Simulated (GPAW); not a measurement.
# A GW chain in GPAW: Te2Mo (2H monolayer)

Aim: the G0W0 gap of Te2Mo (2H monolayer) on LDA, step by step.

Calculated with GPAW 26.7.0; LDA and many-body steps on it, plane waves.

**The experiments to reproduce.**

- Gap 1.175 eV: optical gap, A:1s exciton energy at zero field; optical transmission; 4 K; monolayer (exfoliated monolayer encapsulated in hBN) (“Revealing exciton masses and dielectric properties of monolayer semiconductors with high magnetic fields”, 2019, pmc:6744484).

- Gap 1.352 ± 0.003 eV: free-particle direct gap at K; magneto-absorption of Rydberg excitons; 4 K; monolayer (exfoliated monolayer encapsulated in hBN; kappa assumed 4.4) (“Revealing exciton masses and dielectric properties of monolayer semiconductors with high magnetic fields”, 2019, pmc:6744484).

- Gap 1.9 eV: quasiparticle gap from dI/dV spectrum; scanning tunneling spectroscopy; 9 K; monolayer (MBE-grown monolayer on HOPG, 1H domain) on HOPG (“Electronic Janus lattice and kagome-like bands in coloring-triangular MoTe2 monolayers”, 2023, pmc:10562484).

- Gap 1.1 eV: direct optical gap (A exciton) from PL; photoluminescence; 300 K; monolayer (exfoliated monolayer on 90 nm SiO2/Si) on SiO2/Si (“Direct versus indirect band gap emission and exciton-exciton annihilation in atomically thin molybdenum ditelluride (MoTe2)”, 2016, arxiv:1602.03071).

**1. The starting structure**

The cell holds 3 atoms: 1 Mo and 2 Te. Cell: a = 3.961 Å, b = 3.961 Å, c = 14.900 Å, α = 90.0°, β = 90.0°, γ = 120.0°. Vacuum lies along c.

The start is a generated structure, not a measured one. Spin-orbit coupling is left out unless a step names it.

**2. Relaxation**

This step: GPAW 26.7.0; DFT, LDA, plane waves, PAW.

Gaps follow bond lengths, so the structure is brought to rest first.

run.py reads:

```python
import json
import numpy as np
from gpaw.mpi import world
from ase import Atoms
from ase.constraints import FixSymmetry
from ase.filters import FrechetCellFilter
from ase.optimize import BFGS
from gpaw import GPAW, PW, FermiDirac

atoms = Atoms(['Mo', 'Te', 'Te'],
    cell=[[3.9606499400, 0.0000000000, 0.0000000000],
      [-1.9803249700, 3.4300234635, 0.0000000000],
      [0.0000000000, 0.0000000000, 14.9000000000]],
    scaled_positions=[[0.3333333333, 0.6666666667, 0.5000000000],
      [0.6666666667, 0.3333333333, 0.6297681637],
      [0.6666666667, 0.3333333333, 0.3702318363]],
    pbc=(True, True, False))
atoms.set_constraint(FixSymmetry(atoms))
atoms.calc = GPAW(mode=PW(550),
    xc='LDA',
    kpts={'size': (9, 9, 1), 'gamma': True},
    occupations=FermiDirac(0.02),
    convergence={'density': 1e-5},
    txt='relax.txt')
steps = []
opt = BFGS(FrechetCellFilter(atoms, mask=[1, 1, 0, 0, 0, 1]), logfile='bfgs.log')
opt.attach(lambda: steps.append([atoms.get_potential_energy(), atoms.cell[:], atoms.positions.copy(), atoms.get_forces()]))
converged = opt.run(fmax=0.03, steps=50)
res = {'converged': bool(converged), 'steps': steps, 'cell': atoms.cell[:], 'frac': atoms.get_scaled_positions()}

if world.rank == 0:
    with open('result.json', 'w') as f:
        json.dump(res, f, default=lambda x: x.tolist())
```

The run is started by

```bash
$ mpirun -n 4 gpaw python run.py
```

Numbers of over 12 decimals in the logs are rounded to 6 here.

Log:

```text
Step     Time          Energy          fmax
BFGS:    0       -18.910049        3.539491
BFGS:    1       -19.453958        3.252322
BFGS:    2       -20.867427        1.354452
[...]
BFGS:    7       -21.071490        0.050967
BFGS:    8       -21.071669        0.009504
```

The job ended after 63 s (4 MPI ranks of Arm Neoverse V1, shared host; peak memory 0.98 GiB).

Relaxation path:

```
step  energy less that of the first step (eV)  largest force (eV/Å)
   1                                   0.0000                2.7246
   2                                  -0.5439                2.4240
   3                                  -1.9574                0.3031
   4                                  -2.0359                1.2858
   5                                  -2.0822                0.5899
   6                                  -2.1028                0.4118
   7                                  -2.1584                0.0719
   8                                  -2.1614                0.0510
   9                                  -2.1616                0.0095
```

The atoms that moved most (Å):

```
atom     dx     dy      dz  length
 Te2  0.000  0.000  -0.142   0.142
 Te3  0.000  0.000   0.142   0.142
```

Final coordinates:

```
Mo Te
1.0
     3.45536    0.00000    0.00000
    -1.72768    2.99243    0.00000
     0.00000    0.00000   14.90000
Mo Te
1 2
Direct
  0.33333 0.66667 0.50000
  0.66667 0.33333 0.62025
  0.66667 0.33333 0.37975
```

**3. Ground state**

The ground-state density comes first.

run.py reads:

```python
import json
import numpy as np
from gpaw.mpi import world
from ase import Atoms
from gpaw import GPAW, PW, FermiDirac

atoms = Atoms(['Mo', 'Te', 'Te'],
    cell=[[3.4553562497, 0.0000000000, 0.0000000000],
      [-1.7276781248, 2.9924262913, 0.0000000000],
      [0.0000000000, 0.0000000000, 14.9000000000]],
    scaled_positions=[[0.3333333333, 0.6666666667, 0.5000000000],
      [0.6666666667, 0.3333333333, 0.6202477674],
      [0.6666666667, 0.3333333333, 0.3797522326]],
    pbc=(True, True, False))
calc = GPAW(mode=PW(450),
    xc='LDA',
    kpts={'size': (12, 12, 1), 'gamma': True},
    occupations=FermiDirac(0.001),
    nbands=-7,
    convergence={'density': 1e-6, 'bands': -3},
    maxiter=100,
    txt='gs.txt')
atoms.calc = calc
res = {'energy': atoms.get_potential_energy()}
kpts = calc.get_ibz_k_points()
res['kpts'] = kpts
res['eigenvalues'] = [calc.get_eigenvalues(kpt=k) for k in range(len(kpts))]
res['n_electrons'] = calc.get_number_of_electrons()
calc.write('gs.gpw')

if world.rank == 0:
    with open('result.json', 'w') as f:
        json.dump(res, f, default=lambda x: x.tolist())
```

The run is started by

```bash
$ mpirun -n 4 gpaw python run.py
```

Log:

```text
__  _  _
 | _ |_)|_||  |
 |__||  | ||/\| - 26.7.0

Input parameters:
  mode=PW(ecut=450.000000),
  convergence={'density': 1e-06, 'bands': -3},
  kpts=MonkhorstPack(size=(12, 12, 1), gamma=True),
  maxiter=100,
  nbands=-7,
  occupations=Occupations(name='fermi-dirac', width=0.001, fixmagmom=False),
  xc=XC(name='LDA')
  [... matrices ...]
Diagonalizing LCAO Hamiltonian
Converting LCAO to pw mode

           Te

        Mo

           Te

Atoms  # Å, Bohr magnetons
|   | symbol |         x |        y |        z |    initial magnetic moments |
| 0 |     Mo | -0.000000 | 1.994951 | 7.450000 | ( 0.0000,  0.0000,  0.0000) |
| 1 |     Te |  1.727678 | 0.997475 | 9.241692 | ( 0.0000,  0.0000,  0.0000) |
| 2 |     Te |  1.727678 | 0.997475 | 5.658308 | ( 0.0000,  0.0000,  0.0000) |

Unit cell  # Å
| periodic |         x |        y |         z |   lengths |     angles |
|      yes |  3.455356 | 0.000000 |  0.000000 |  3.455356 |  90.000000 |
|      yes | -1.727678 | 2.992426 |  0.000000 |  3.455356 |  90.000000 |
|       no |  0.000000 | 0.000000 | 14.900000 | 14.900000 | 120.000000 |

Number of symmetries: 12
Symmetry operations  # r_c * U_cc + t_c -> r_c
|    | kind |            matrix            |
|  0 |  σ   |  1, 1, 0,  0,-1, 0,  0, 0, 1 |
|  1 |  C2  |  1, 1, 0,  0,-1, 0,  0, 0,-1 |
|  2 |  E   |  1, 0, 0,  0, 1, 0,  0, 0, 1 |
|  3 |  σ   |  1, 0, 0,  0, 1, 0,  0, 0,-1 |
|  4 |  C3  |  0, 1, 0, -1,-1, 0,  0, 0, 1 |
|  5 |  S3  |  0, 1, 0, -1,-1, 0,  0, 0,-1 |
|  6 |  σ   |  0,-1, 0, -1, 0, 0,  0, 0, 1 |
|  7 |  C2  |  0,-1, 0, -1, 0, 0,  0, 0,-1 |
|  8 |  σ   | -1, 0, 0,  1, 1, 0,  0, 0, 1 |
|  9 |  C2  | -1, 0, 0,  1, 1, 0,  0, 0,-1 |
| 10 |  C3  | -1,-1, 0,  1, 0, 0,  0, 0, 1 |
| 11 |  S3  | -1,-1, 0,  1, 0, 0,  0, 0,-1 |

BZ-sampling:
  Number of BZ points: 144
  Number of IBZ points: 19

  Monkhorst-Pack size: [12, 12, 1]
  Monkhorst-Pack shift: [0.041667, 0.041667, 0.0]

K-points  # in reciprocal-cell coordinates
|     |                                coordinates |     weight |
|   0 | ( -0.00000000,  -0.00000000,   0.00000000) | 0.00694444 |
|   1 | (  0.08333333,  -0.00000000,   0.00000000) | 0.04166667 |
|   2 | (  0.16666667,  -0.08333333,   0.00000000) | 0.04166667 |
|   3 | (  0.16666667,  -0.00000000,   0.00000000) | 0.04166667 |
|   4 | (  0.25000000,  -0.08333333,   0.00000000) | 0.08333333 |
|   5 | (  0.25000000,  -0.00000000,   0.00000000) | 0.04166667 |
|   6 | (  0.33333333,  -0.16666667,   0.00000000) | 0.04166667 |
|   7 | (  0.33333333,  -0.08333333,   0.00000000) | 0.08333333 |
|   8 | (  0.33333333,  -0.00000000,   0.00000000) | 0.04166667 |
|   9 | (  0.33333333,   0.33333333,   0.00000000) | 0.01388889 |
| ... |                                            |            |
|  18 | (  0.50000000,   0.50000000,   0.00000000) | 0.02083333 |

Plane wave coefficients: 3384
Cutoff: 450.000000 eV

Spin-components: 1 (collinear spins)
Bands:           20
Projectors:      16
Spin-degeneracy: 2
Datatype:        complex128

  Storage: CPU
  Wave functions: 19_972_800 bytes (4_993_200 per core)
  Projectors: 22_968_720 bytes (5_742_180 per core)
  [... matrices ...]
Parallelization:
  kpt:    4
  domain: 1
  band:   1

Density:
  Valence electrons: 26.0
  Components: 1
  Grid points: [18 18 75]
  Charge: 0.0  # |e|

Potential:
  Grid points: [18 18 75]

species:
  Mo:
    name:    Molybdenum
    Z:       42.0
    valence: 14
    core:    28
    charge:  0.0  # [|e|]
    compensation charges:
      type: gauss
      rc: 0.38  # [Å]
      lmax: 2
    cutoffs:
      filter: 2.16  # [Å]
      core: 1.42  # [Å]
    projectors
    | kind |    occ | energy [eV] | rcut [Å] |
    |   4s |  2.000 |     -64.384 |    1.238 |
    |   5s |  1.000 |      -4.319 |    1.238 |
    |   4p |  6.000 |     -38.595 |    1.296 |
    |   5p |  0.000 |      -1.161 |    1.296 |
    |   4d |  5.000 |      -3.933 |    1.296 |
    |    d |        |      23.278 |    1.296 |

    Using partial waves for Mo as LCAO basis

  Te:
    name:    Tellurium
    Z:       52.0
    valence: 6
    core:    46
    charge:  0.0  # [|e|]
    compensation charges:
      type: gauss
      rc: 0.36  # [Å]
      lmax: 2
    cutoffs:
      filter: 2.09  # [Å]
      core: 3.17  # [Å]
    projectors
    | kind |    occ | energy [eV] | rcut [Å] |
    |   5s |  2.000 |     -15.337 |    1.180 |
    |   5p |  4.000 |      -6.113 |    1.196 |
    |    s |        |      11.875 |    1.180 |
    |    p |        |      21.098 |    1.196 |
    |    d |        |       0.000 |    1.238 |

    Using partial waves for Te as LCAO basis

Reference energy: -479294.805324  # eV

eigensolver:
  PPCG
  Converge bands: -3
  niter=2

density mixing:
  MSR1-Mixer
  Pratt-step length: 0.05
  Maximum mixing coefficient: 0.75
  Old densities: 10
  SVD Regularization: 0.005
  Good broyden scale: 1.0
  Trust region scale: 1.0
  Backstep threshold: 4.0
  History deletion threshold: 6.0
  Fourier metric: weight=20.0, sigma=0.015

occupation numbers:
  Fermi-Dirac:
    width: 0.0010  # eV

poisson solver:
  ecut: 3600.000000  # eV

xc functional:
  name: None

Initialization done in: 1.035 s

convergence criteria:
- Maximum integral of absolute [dens]ity change: 1e-06 electrons / valence electron
- Maximum [total energy] change in last 3 cyles: 0.0005 eV / valence electron
- Maximum integral of absolute [eigenst]ate change: 4e-08 eV^2 / valence electron
maximum number of iterations: 100

SCF iterations
|iter     |     time |      energy | eigst |  dens |
|iter:   1|  |  -21.809128 | +0.65 |       |
|iter:   2|  |  -21.652978 | -0.86 | -1.08 |
|iter:   3|  |  -21.197308 | -1.11 | -1.12 |
|iter:   4|  |  -21.077164 | -1.12 | -1.44 |
|iter:   5|  |  -21.053474 | -2.21 | -1.77 |
|iter:   6|  |  -21.052741 | -3.62 | -2.21 |
|iter:   7|  |  -21.052705c| -4.61 | -3.00 |
|iter:   8|  |  -21.052707c| -5.62 | -3.80 |
|iter:   9|  |  -21.052707c| -6.46 | -4.33 |
|iter:  10|  |  -21.052707c| -7.32 | -5.00 |
|iter:  11|  |  -21.052707c| -7.67c| -5.39 |
|iter:  12|  |  -21.052707c| -8.02c| -6.13c|

Converged in 12 steps
SCF loop duration: 7.146 s (0.596 s/step)
Energy contributions relative to reference atoms: (reference = -479294.805324)
  [... matrices ...]
Energy contributions:
  Kinetic:          14.675703
  Coulomb:         -17.126454
  Zero:             -0.115231
  External:          0.000000
  Xc:              -18.486726
  Entropy:          -0.000000
  Spinorbit:         0.000000
  ----------------------------
  Free energy:     -21.052707
  Extrapolated:    -21.052707

dipole moment: (3.468942, -2.002909, -0.000428)  # |e|*Ang

Fermi level: 2.003
Eigenvalues  # (at kpt = [-0.000, -0.000, 0.000])
| band index |      eig [eV] | occ [0-2] |
|          0 |       -59.371 |     2.000 |
|        ... |               |           |
|          5 |       -10.873 |     2.000 |
|          6 |        -4.099 |     2.000 |
|          7 |        -0.818 |     2.000 |
|          8 |        -0.574 |     2.000 |
|          9 |        -0.574 |     2.000 |
|         10 |         0.261 |     2.000 |
|         11 |         0.261 |     2.000 |
|         12 |         0.473 |     2.000 |
|         13 |         4.481 |     0.000 |
|         14 |         4.481 |     0.000 |
|         15 |         4.797 |     0.000 |
|         16 |         4.797 |     0.000 |
|         17 |         5.335 |     0.000 |
|         18 |         6.092 |     0.000 |
|         19 |         7.276 |     0.000 |

Gap: 1.249 eV
Transition (v -> c):
  (s=0, k=9, n=12, [0.33, 0.33, 0.00]) -> (s=0, k=9, n=13, [0.33, 0.33, 0.00])
No difference between direct/indirect transitions
vacuum-level: 6.225  # V
# Writing to gs.gpw (mode='')
  [... matrices ...]
```

Wall time 10 s (4 MPI ranks); peak memory 0.72 GiB.

This step gave:

| Property | Result |
| --- | --- |
| total energy | -21.05 eV |
| gap | 1.249 eV |
| k of the valence top | 0.3333, 0.3333, 0 |
| k of the conduction bottom | 0.3333, 0.3333, 0 |
| least direct gap | 1.249 eV |

The gap is direct, at (0.333, 0.333, 0.000).

**4. Empty states on the mesh, 9×9×1 mesh, 260 bands**

The sums over transitions need many empty states on a uniform mesh; this step solves for them.

run.py reads:

```python
import json
import numpy as np
from gpaw.mpi import world
from gpaw import GPAW

calc = GPAW('gs.gpw').fixed_density(kpts={'size': (9, 9, 1), 'gamma': True},
    parallel={'domain': 1, 'band': 1},
    txt='nscf.txt')
calc.diagonalize_full_hamiltonian(nbands=260)
calc.write('full.gpw', mode='all')
res = {}
kpts = calc.get_ibz_k_points()
res['kpts'] = kpts
res['eigenvalues'] = [calc.get_eigenvalues(kpt=k) for k in range(len(kpts))]
res['n_electrons'] = calc.get_number_of_electrons()

if world.rank == 0:
    with open('result.json', 'w') as f:
        json.dump(res, f, default=lambda x: x.tolist())
```

The run is started by

```bash
$ mpirun -n 4 gpaw python run.py
```

Log:

```text
Diagonalizing LCAO Hamiltonian
Converting LCAO to pw mode
convergence criteria:
- Maximum integral of absolute [eigenst]ate change: 4e-08 eV^2 / valence electron
maximum number of iterations: 100

SCF iterations
|iter     |     time |      energy | eigst |  dens |
|iter:   1|  |             | +0.49 |       |
|iter:   2|  |             | -0.96 |       |
|iter:   3|  |             | -1.83 |       |
[...]
|iter:  10|  |             | -6.45 |       |
|iter:  11|  |             | -6.97 |       |
|iter:  12|  |             | -7.67c|       |
SCF steps: 12
  __  _  _
 | _ |_)|_||  |
 |__||  | ||/\| - 26.7.0

Input parameters:
  mode=PW(ecut=450.000000),
  convergence={'density': 1e-06, 'bands': -3},
  gpts=array([18, 18, 75]),
  kpts=MonkhorstPack(size=(9, 9, 1), gamma=True),
  maxiter=100,
  nbands=20,
  occupations=Occupations(name='fermi-dirac', width=0.001, fixmagmom=False),
  parallel={'domain': 1, 'band': 1},
  xc=XC(name='LDA')
Matrix size: 3328x3328
# Writing to full.gpw (mode='all')
  [... matrices ...]

timing:  # [seconds]
  Total: 104.371  # ━━━━━━━━━━━━━━━━━━━━━━━━━━━━━━━━━━━━━━━━━━━━━━━━━━━━━━━━━
```

It took 1.8 min on 4 MPI ranks; peak memory 4.3 GiB; 7.4 min of CPU time.

This step gave:

| Quantity | Value |
| --- | --- |
| gap | 1.249 eV |
| k of the valence top | 0.3333, 0.3333, 0 |
| k of the conduction bottom | 0.3333, 0.3333, 0 |
| least direct gap | 1.249 eV |
| k points computed | 12 |
| lowest point of the top converged band, above the valence top | 74.2948 eV |

On this mesh the gap is 1.249 eV.

(Continued in part 2 of 2.)

[Paths, hosts, dates, memory and timing lines, banners, echoed tables and standing remarks are left out of the program output.]

[Logs are printed without paths, hosts, clocks, repeated set-up lines and the standing remarks that a program may print on its own settings, such as how far it seeks lower states.]

[Runs of the session that timed out or met a known fault of the program may be left out.]

[Hosts, paths, dates, database ids (printed as entryN), source tags and the programs' standing remarks are cut or masked in the printed files.]
